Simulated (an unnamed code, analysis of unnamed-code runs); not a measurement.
## V_S under the (111) surface of K2S: energy against depth

Question: does neutral V_S prefer the (111) surface of K2S or the inside, and by how much? The same defect is put at one site in each of several layers from the top towards the middle of one slab. Model: a cell of 36 host atoms with 1 S taken out.

Calculated with the unnamed code; plane-wave PAW DFT, PBE; a slab with vacuum, neutral defects.

### Step 1. The structure

The cell holds 35 atoms: 24 K and 11 S. Cell: a = 10.485 Å, b = 10.485 Å, c = 24.000 Å, α = 90.0°, β = 90.0°, γ = 60.0°. It derives from K2S (space group Fm-3m), repeated 2×2×1. Vacuum lies along c. Nearest the centre at fractional (0.501, 0.498, 0.681): K12 at 3.21 Å, K21 at 3.21 Å, K3 at 3.21 Å, K32 at 3.22 Å, K23 at 3.22 Å, K14 at 3.22 Å, K29 at 3.25 Å, S25 at 5.24 Å.

Coordinates:

```xyz
35
Lattice="10.4848 0.0000 0.0000 5.2424 9.0801 0.0000 0.0000 0.0000 24.0000" Properties=species:S:1:pos:R:3
K     2.6268    1.4981    8.7652
K     0.0059   -0.0167   13.0931
K     5.2466    3.0130   17.4052
K     5.2478    3.0111   10.9074
K     2.6277    1.5002   15.2334
K     0.0072   -0.0138    6.5943
S     0.0059   -0.0140   16.3435
S     5.2492    3.0099    7.6536
S     2.6282    1.4978   11.9993
K     5.2478    6.0367    8.7595
K     2.6240    4.5250   13.0923
K     7.8653    7.5528   17.4023
K     7.8677    7.5517   10.9050
K     5.2458    6.0366   15.2348
K     2.6273    4.5237    6.5953
S     2.6259    4.5264   16.3443
S     7.8697    7.5516    7.6532
S     5.2485    6.0362   11.9993
K     7.8692    1.4960    8.7639
K     5.2480   -0.0157   13.0919
K    10.4910    3.0112   17.4011
K    10.4911    3.0118   10.9069
K     7.8676    1.5004   15.2342
K     5.2475   -0.0147    6.5925
S     5.2477   -0.0131   16.3450
S    10.4915    3.0112    7.6535
S     7.8715    1.4961   11.9992
K    10.4895    6.0399    8.7620
K     7.8695    4.5250   13.0921
K    13.1122    7.5562   17.4006
K    13.1131    7.5489   10.9042
K    10.4892    6.0403   15.2373
K     7.8714    4.5224    6.5978
S    13.1124    7.5513    7.6513
S    10.4908    6.0384   11.9981
```

The cell's shortest repeat is 10.5 Å.

### Step 2. The clean slab

The slab is cut stoichiometric, symmetric and without a dipole, at the in-plane lattice of the database's bulk structure, and all its atoms relax. Miller indices refer to pymatgen's conventional standard cell, whose axes can be ordered otherwise than in the space-group symbol.

Contents of slab/input.yaml:

```yaml
crystal:
  lattice:
    - [5.242404, 0.0, 0.0]
    - [2.621202, 4.540055, 0.0]
    - [0.0, 0.0, 24.0]
  atoms:
    - { symbol: K, position: [0.3333333, 0.3333333, 0.3662373] }
    - { symbol: K, position: [0.0, 0.0, 0.5445876] }
    - { symbol: K, position: [0.6666667, 0.6666667, 0.7229378] }
    - { symbol: K, position: [0.6666667, 0.6666667, 0.4554124] }
    - { symbol: K, position: [0.3333333, 0.3333333, 0.6337627] }
    - { symbol: K, position: [0.0, 0.0, 0.2770622] }
    - { symbol: S, position: [0.0, 0.0, 0.6783502] }
    - { symbol: S, position: [0.6666667, 0.6666667, 0.3216498] }
    - { symbol: S, position: [0.3333333, 0.3333333, 0.5] }
basis:
  ecutwfc: 420
  xc_grid: 2
hamiltonian:
  xc: pbe
kpoints:
  mp_grid: { grid: [2, 2, 1] }
scf:
  occupations: { method: fermi_dirac, width: 0.01 }
  max_iter: 80
relax:
  f_tol: 0.01
  max_steps: 100
  random_displacement: { amplitude: 0.03, seed: 5662 }
output:
  forces: true
  eigenvalues: true
```

Run with:

```sh
$ dft run input.yaml --threads 4 --pin off --max-ram 18841MiB --backend cpu --events-out ev --progress --plain --runs-dir out
```

Numbers of over 12 decimals in the logs are rounded to 6 here.

Output:

```text
[... repeated set-up lines and file paths are left out, and long positions are rounded to six places ...]
The last accepted step is kept in <dir> (removed where the run ends without a failure and the disk answers)
Engine: dft, aarch64-unknown-linux-gnu
Pseudopotentials: kind: paw
Pseudopotential: K, paw, valence charge 9, recommended cutoff 420 eV (normal), K.paw
Pseudopotential: S, paw, valence charge 6, recommended cutoff 420 eV (normal), S.paw
Functional definition: PBE
  parameter kappa = 0.804
  parameter beta = 0.066725
  exchange = pbe_x(kappa = kappa, mu = beta*pi^2/3)
  correlation = pbe_c(beta = beta)
Crystal: 9 atoms, lattice volume = 571.219 Å³
Basis set: ecut = 420 eV, 11151 PW (Γ), exchange–correlation on 72×72×324 points (8 copies of the dense FFT grid, shifted against one another)
Bands: 45, of which v1, the nominal top of the filled ones, is band 36 counted from 1 (35 counted from 0)
Symmetry: 1 space group operations
k-points: 4
Non-local potential: K, projectors of the file, l = 0: 3, l = 1: 2, l = 2: 2
Non-local potential: S, projectors of the file, l = 0: 2, l = 1: 2, l = 2: 2
PAW form: soft (Blöchl's): semilocal exchange-correlation on the pseudo side does not see the compensation charge
PAW one-centre angular grid: K, 110 points (default); XC on 64 Gauss nodes
PAW one-centre angular grid: S, 110 points (default); XC on 64 Gauss nodes
Initial density: superposition of atomic densities (neutral atoms: chi_scale 0, normalization atom), corrected by the library's trained network
Initial wavefunctions: pseudopotential atomic-orbital guess
Functional: x = pbe(κ = 0.804, μ = 0.219515), c = pbe(β = 0.066725)
SCF iter   1: F=—  HF=-11941.924222 eV  |F-HF|=—  |Δ(HF+E_count)|=         —  Δρ=9.55e-4  dr2=2.59e-2  ethr=1.77e-3  ⟨swp⟩=12.5  Hψ=932  notcnv=0
preconditioner: auto → Resta (q_TF=auto, 1.932 Å⁻¹)  ε∞=1.9  [insulator: Δε(μ)=2.088 eV  Ē_g=13.023 eV  σ=0.010 eV  W_gap=1.00  n_scr=80 (ndim 8)  ℏωp=12.0 eV  f_vac=0.481  D(μ)=0.00/eV (n_scr^D=0)  ε∞_Penn≈1.9  vacuum switching on, ρ_ref=1.2e-2 e/Å³]
SCF iter   2: F=—  HF=-11941.922101 eV  |F-HF|=—  |Δ(HF+E_count)|=   2.12e-3  Δρ=4.75e-4  dr2=2.09e-3  ethr=3.59e-5  ⟨swp⟩=3.8  Hψ=343  notcnv=0  defer=13
SCF iter   3: F=—  HF=-11941.923191 eV  |F-HF|=—  |Δ(HF+E_count)|=   1.09e-3  Δρ=1.98e-4  dr2=4.08e-4  ethr=2.91e-6  ⟨swp⟩=3.0  Hψ=245  notcnv=0  defer=13
SCF iter   4: F=—  HF=-11941.923573 eV  |F-HF|=—  |Δ(HF+E_count)|=   3.82e-4  Δρ=6.05e-5  dr2=5.95e-5  ethr=5.67e-7  ⟨swp⟩=3.0  Hψ=256  notcnv=0  defer=13
iter 5 did not close the SCF: its close was put off for the readings that it lacked (scf_convergence_deferred on its scf_iter line)
[...]
SCF 1 converged in 8 iterations: F = -11941.923605 eV  dr2 = 2.88e-9
[...]
relax step   1: F+E_penalty+E_count = -11941.92360471 eV  Δ(F+E_penalty+E_count) = +0.000e0 eV  max|allowed force component| = 1.294e-1 eV/Å  Δτ_max = 0.0000 Å  (8 SCF iters, dr2 threshold 2.50e-6 eV, accepted)
[...]
relax step   2: F+E_penalty+E_count = -11941.93181816 eV  Δ(F+E_penalty+E_count) = -8.213e-3 eV  max|allowed force component| = 3.023e-2 eV/Å  Δτ_max = 0.0398 Å  (6 SCF iters, dr2 threshold 1.05e-6 eV, accepted)
[...]
relax step   4: F+E_penalty+E_count = -11941.93336573 eV  Δ(F+E_penalty+E_count) = -1.240e-4 eV  max|allowed force component| = 1.544e-3 eV/Å  Δτ_max = 0.0057 Å  (5 SCF iters, accepted)
SCF converged after 5 iterations
Free energy (F): -11941.933366 eV
Harris-Foulkes:  -11941.933366 eV  (|F-HF|=2.56e-9)
Internal energy: -11941.933366 eV  (E = F + TS)
E sigma→0 (E₀):  -11941.933366 eV
Fermi energy:    0.990577 eV
--- Per-component energies (eV) ---
  E_band       = -883.572559
  E_kinetic    = 1845.813063
  E_local      = -21702.415325  (includes V_loc(G=0)·N_el)
  E_nonlocal   = 160.702978
  E_hartree    = 10127.548922
  E_xc         = -1104.831033
  E_vxc        = -1254.796103  (∫ρ·V_xc dr)
  E_paw        = -6491.805835  (= ΣΔE_a)
  E_vpaw       = -187.983031  (= ΣTr[D̂ρ^β])
  E_aug_tail   = -0.000014  (compensation charges beyond the density's cutoff)
  E_ewald      = 5223.053879
  E_smearing   = -0.000000  (= −TS)
  E_closure    = -0.000000  (closes the sum)
  Σ components = -11941.933366   (vs F -11941.933366, Δ=0.00e0)
--- Forces (eV/Å), atoms counted from 1 ---
  atom   1  K     -0.00013444     0.00006907    -0.00144618
  atom   2  K      0.00008869     0.00001750     0.00034193
  atom   3  K      0.00007628    -0.00009789    -0.00067838
  atom   4  K      0.00000937    -0.00000035    -0.00009500
  atom   5  K      0.00008404    -0.00004016     0.00154707
  atom   6  K     -0.00006898     0.00005921     0.00029106
  atom   7  S      0.00029920     0.00014285    -0.00000311
  atom   8  S     -0.00033935     0.00000784     0.00006844
  atom   9  S     -0.00002466    -0.00016994     0.00000070
  max |Σ_I F_I| component: 2.65e-5 eV/Å
--- Band table (eV) ---
  k-point 0: bands = ["-29.8064", "-29.8064", "-29.3417", "-29.3246", [... 37 left out ...] "4.8385", "4.8524", "5.4087", "5.4093"]
  k-point 1: bands = ["-29.8051", "-29.8051", "-29.3201", "-29.3165", [... 37 left out ...] "4.2916", "4.9365", "5.2043", "5.2220"]
  [... further k-points left out ...]
--- Relaxed structure (4 steps of the walk, 4 accepted, 0 SCFs on fresh bases) ---
  F+E_penalty+E_count = -11941.93336573 eV   max|allowed force component| = 1.544e-3 eV/Å
  atoms:
    - { symbol: K, position: [0.336296, 0.329961, 0.365534] }
    - { symbol: K, position: [0.002664, -0.003307, 0.545212] }
    - { symbol: K, position: [0.669144, 0.663371, 0.724001] }
    - { symbol: K, position: [0.669429, 0.663348, 0.454681] }
    - { symbol: K, position: [0.335852, 0.330030, 0.634365] }
    - { symbol: K, position: [0.003006, -0.003384, 0.275914] }
    - { symbol: S, position: [0.002487, -0.003314, 0.680327] }
    - { symbol: S, position: [0.669669, 0.663291, 0.319575] }
    - { symbol: S, position: [0.336043, 0.330033, 0.499947] }
```

It took 5.8 s on 4 threads of Arm Neoverse V2, shared host; peak memory 0.81 GiB.

Relaxation path:

| step | energy less that of the first step (eV) | largest force component (eV/Å) |
| --- | --- | --- |
| 1 | 0.0000 | 0.1294 |
| 2 | -0.0082 | 0.0302 |
| 3 | -0.0096 | 0.0165 |
| 4 | -0.0098 | 0.0015 |

The atoms that moved most (Å, from the sites as typed, ahead of the random displacement, the mean shift of all atoms taken out):

| atom | dx | dy | dz | length |
| --- | --- | --- | --- | --- |
| S7 | -0.001 | 0.000 | 0.049 | 0.049 |
| S8 | 0.001 | 0.000 | -0.049 | 0.049 |
| K3 | -0.001 | 0.000 | 0.027 | 0.027 |
| K6 | 0.001 | 0.000 | -0.026 | 0.026 |
| K4 | 0.000 | 0.000 | -0.016 | 0.016 |
| K2 | 0.000 | 0.000 | 0.016 | 0.016 |
| K1 | 0.001 | 0.000 | -0.016 | 0.016 |
| K5 | -0.001 | 0.000 | 0.016 | 0.016 |

With the common shift taken out, atoms move by up to 0.05 Å from the bulk-cut sites, and by up to 0.05 Å along the normal.

On a dense mesh the slab's energy differs by 15 meV an atom, so the supercells take one more k-point along each vector.

### Step 3. Does the supercell reconstruct?

The clean supercell is relaxed from displaced atoms, since a reconstruction that only the larger cell allows would otherwise be counted to the defect.

Contents of pristine.relax/input.yaml:

```yaml
crystal:
  lattice:
    - [10.484808, 0.0, 0.0]
    - [5.242404, 9.08011, 0.0]
    - [0.0, 0.0, 24.0]
  atoms:
    - { symbol: K, position: [0.16814783, 0.16498065, 0.36553418] }
    - { symbol: K, position: [0.00133182, -0.00165348, 0.54521237] }
    - { symbol: K, position: [0.33457184, 0.33168572, 0.72400146] }
    - { symbol: K, position: [0.33471458, 0.33167417, 0.45468116] }
[... 26 atom lines left out ...]
    - { symbol: K, position: [0.83471458, 0.83167417, 0.45468116] }
    - { symbol: K, position: [0.66792595, 0.66501496, 0.63436487] }
    - { symbol: K, position: [0.50150296, 0.49830777, 0.27591397] }
    - { symbol: S, position: [0.50124369, 0.49834299, 0.68032728] }
    - { symbol: S, position: [0.83483438, 0.83164535, 0.31957496] }
    - { symbol: S, position: [0.66802169, 0.66501665, 0.49994749] }
basis:
  ecutwfc: 420
  xc_grid: 2
hamiltonian:
  xc: pbe
kpoints:
  mp_grid: { grid: [2, 2, 1] }
scf:
  occupations: { method: fermi_dirac, width: 0.01 }
  max_iter: 80
output:
  forces: true
relax:
  f_tol: 0.015
  max_steps: 80
  random_displacement: { amplitude: 0.05, seed: 5671 }
```

Output:

```text
[...]
Crystal: 36 atoms, lattice volume = 2284.877 Å³
Basis set: ecut = 420 eV, 44739 PW (Γ), exchange–correlation on 144×144×324 points (8 copies of the dense FFT grid, shifted against one another)
Bands: 180, of which v1, the nominal top of the filled ones, is band 144 counted from 1 (143 counted from 0)
Symmetry: 1 space group operations
k-points: 4
[...]
SCF iter   1: F=—  HF=-47768.188935 eV  |F-HF|=—  |Δ(HF+E_count)|=         —  Δρ=5.47e-4  dr2=5.75e-2  ethr=1.77e-3  ⟨swp⟩=7.8  Hψ=3060  notcnv=0  defer=40
[...]
SCF iter   6: F=-47768.200751 eV  HF=-47768.200750 eV  |F-HF|=4.22e-7  |Δ(HF+E_count)|=   2.10e-5  Δρ=3.44e-6  dr2=3.91e-7  ethr=1.95e-9  ⟨swp⟩=4.0  Hψ=2032  notcnv=0
SCF 1 converged in 6 iterations: F = -47768.200751 eV  dr2 = 3.91e-7
[...]
- { symbol: S, position: [-0.000246, 1.420576284076462e-5, 0.681000] }
    - { symbol: S, position: [0.333322, 0.333036, 0.318919] }
    - { symbol: S, position: [0.166606, 0.166513, 0.499991] }
    - { symbol: K, position: [0.166517, 0.666379, 0.365001] }
    - { symbol: K, position: [-0.000483, 0.499900, 0.545535] }
[...]
- { symbol: S, position: [-0.000378, 0.500045, 0.681035] }
    - { symbol: S, position: [0.333167, 0.833220, 0.318904] }
    - { symbol: S, position: [0.166613, 0.666322, 0.499990] }
[...]
- { symbol: S, position: [0.499640, 0.000115, 0.681060] }
    - { symbol: S, position: [0.833242, 0.333176, 0.318916] }
    - { symbol: S, position: [0.666789, 0.166326, 0.499986] }
[...]
- { symbol: K, position: [0.832927, 0.833720, 0.725047] }
    - { symbol: K, position: [0.833412, 0.832925, 0.454364] }
    - { symbol: K, position: [0.666223, 0.666775, 0.634908] }
    - { symbol: K, position: [0.500132, 0.499608, 0.274930] }
    - { symbol: S, position: [0.499751, 0.499967, 0.681060] }
    - { symbol: S, position: [0.833208, 0.833187, 0.318824] }
    - { symbol: S, position: [0.666487, 0.666568, 0.499941] }
[key lines of the parts left out:]
SCF converged after 6 iterations
Free energy (F): -47768.287271 eV
Fermi energy:    0.963653 eV
```

It took 49 s on 4 threads; peak memory 6.8 GiB; 3.1 min of CPU time.

Atoms end at most 0.03 Å from the small cell's positions, so the small cell's structure is at least a local minimum.

[end of part 1 of 2]

[Logs are printed without paths, hosts, clocks, repeated set-up lines and the standing remarks that a program may print on its own settings, such as how far it seeks lower states.]

[Hosts, paths, dates, database ids (printed as entryN), source tags and the programs' standing remarks are cut or masked in the printed files.]

[Maps of the electrostatic potential energy from the unnamed code leave out the sawtooth potential of an applied field or a dipole correction, so their vacuum need not be flat.]
